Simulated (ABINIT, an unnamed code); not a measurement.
# Praseodymium: heat capacity C_V against temperature, fitted and tested on a withheld row

This is not the structure that Pr takes at ambient pressure and room temperature; it is a model or a phase of other conditions.

System: Praseodymium, 2 Pr in the cell, space group P6_3/mmc. Cell as run: a = 3.744, b = 3.744, c = 6.052 Å, angles 90.0, 90.0, 120.0°, 2 atoms.

Method: DFT PBE, scalar-relativistic, plane waves, PseudoDojo norm-conserving, 4f in core pseudopotentials (ABINIT 10.8.3). Settings shared by all rows: cutoff 22 Ha, 12×12×6 k-mesh, nonlocal form Legendre, Gaussian occupations, smearing width 0.01 Ha, 3×3×2 q-mesh, DOS mesh 14×14×7. The files freeze the 4f shell of Pr into the core, so its moment is left out. These are harmonic frequencies at zero temperature: anharmonic shifts and linewidths and thermal expansion are left out. Spin-orbit coupling is left out, which can matter for the heavy elements here. The 4f electrons are frozen in the core as for a trivalent ion, so their moments and any magnetic order are left out. Electron-phonon sums were run after this but are left out, since no second program bore their λ out within 30 %; a λ that a log prints is not taken as a result. The cutoff lies under the value recommended for these files.

Harmonic thermodynamic functions per atom, summed over the density of states scaled to three modes an atom; melting is ignored.

Computed values, one withheld:

```
temperature (K)  heat capacity C_V (J/mol-atom/K)
              0                              0.00
             50                             18.41
            100                             23.00
            200                             24.44
            300                                 ?
            400                             24.82
            500                             24.86
            600                             24.89
            700                             24.90
            800                             24.91
            900                             24.92
           1000                             24.92
```

Q: What heat capacity C_V should the row at temperature = 300 K hold? Fit a suitable law to the other rows.

**Law.** At high temperature the harmonic heat capacity approaches 3R as C_V = 3R (1 − Θ²/20T² + b/T⁴), a parabola in 1/T², with Θ the second-moment Debye temperature. Only rows above 0.85 × 3R are used. In symbols, C_V = c0 + c1 w + c2 w², w = 10⁴/T², with heat capacity C_V in J/mol-atom/K.

**Fit.** Least squares on 9 rows gives c0 = 24.9431, c1 = -2.0311 and c2 = 0.087941.

```
temperature (K)         w  computed     fit  computed − fit
            100         1     23.00  23.000           0.000
            200      0.25     24.44  24.441          -0.001
            400    0.0625     24.82  24.816           0.004
            500      0.04     24.86  24.862          -0.002
            600  0.027778     24.89  24.887           0.003
            700  0.020408     24.90  24.902          -0.002
            800  0.015625     24.91  24.911          -0.001
            900  0.012346     24.92  24.918           0.002
           1000      0.01     24.92  24.923          -0.003
```

The intercept, 24.94, stands against 3R = 24.94 J/(mol K). From the linear term, Θ = √(−20 × 10⁴ c1 / c0) = 128 K.

**Prediction.** At temperature = 300 K, w = 0.11111, so the law predicts 24.719 J/mol-atom/K. The computed value is 24.72 J/mol-atom/K, within one unit of its last digit of the prediction. The row lies between fitted rows, so this is an interpolation. The miss is of the size of the rounding of the printed values.

Wall times in the study that this comes from, which may hold more runs than are used here (ABINIT, PBE, Pr, 2 atoms, k-mesh 12×12×6, cutoff 22 Ha), on shared hosts:

| run | q-mesh | hardware | wall time |
| --- | --- | --- | --- |
| single point | – | 16 MPI ranks of Arm Neoverse V1 | 9.8 s |
| phonons by linear response | 3×3×2 | 16 MPI ranks of Arm Neoverse V1 | 15 min |
| phonon density of states | 3×3×2 | 1 thread of Arm Neoverse V1 | 0.54 s |

Each time is that of one step. Some steps read the files of earlier runs, which need not all be listed here.

[Host names and launcher messages were left out of these logs when they were recorded.]

[Logs are printed without paths, hosts, clocks, repeated set-up lines and the standing remarks that a program may print on its own settings, such as how far it seeks lower states.]

[Hosts, paths, dates, database ids (printed as entryN), source tags and the programs' standing remarks are cut or masked in the printed files.]
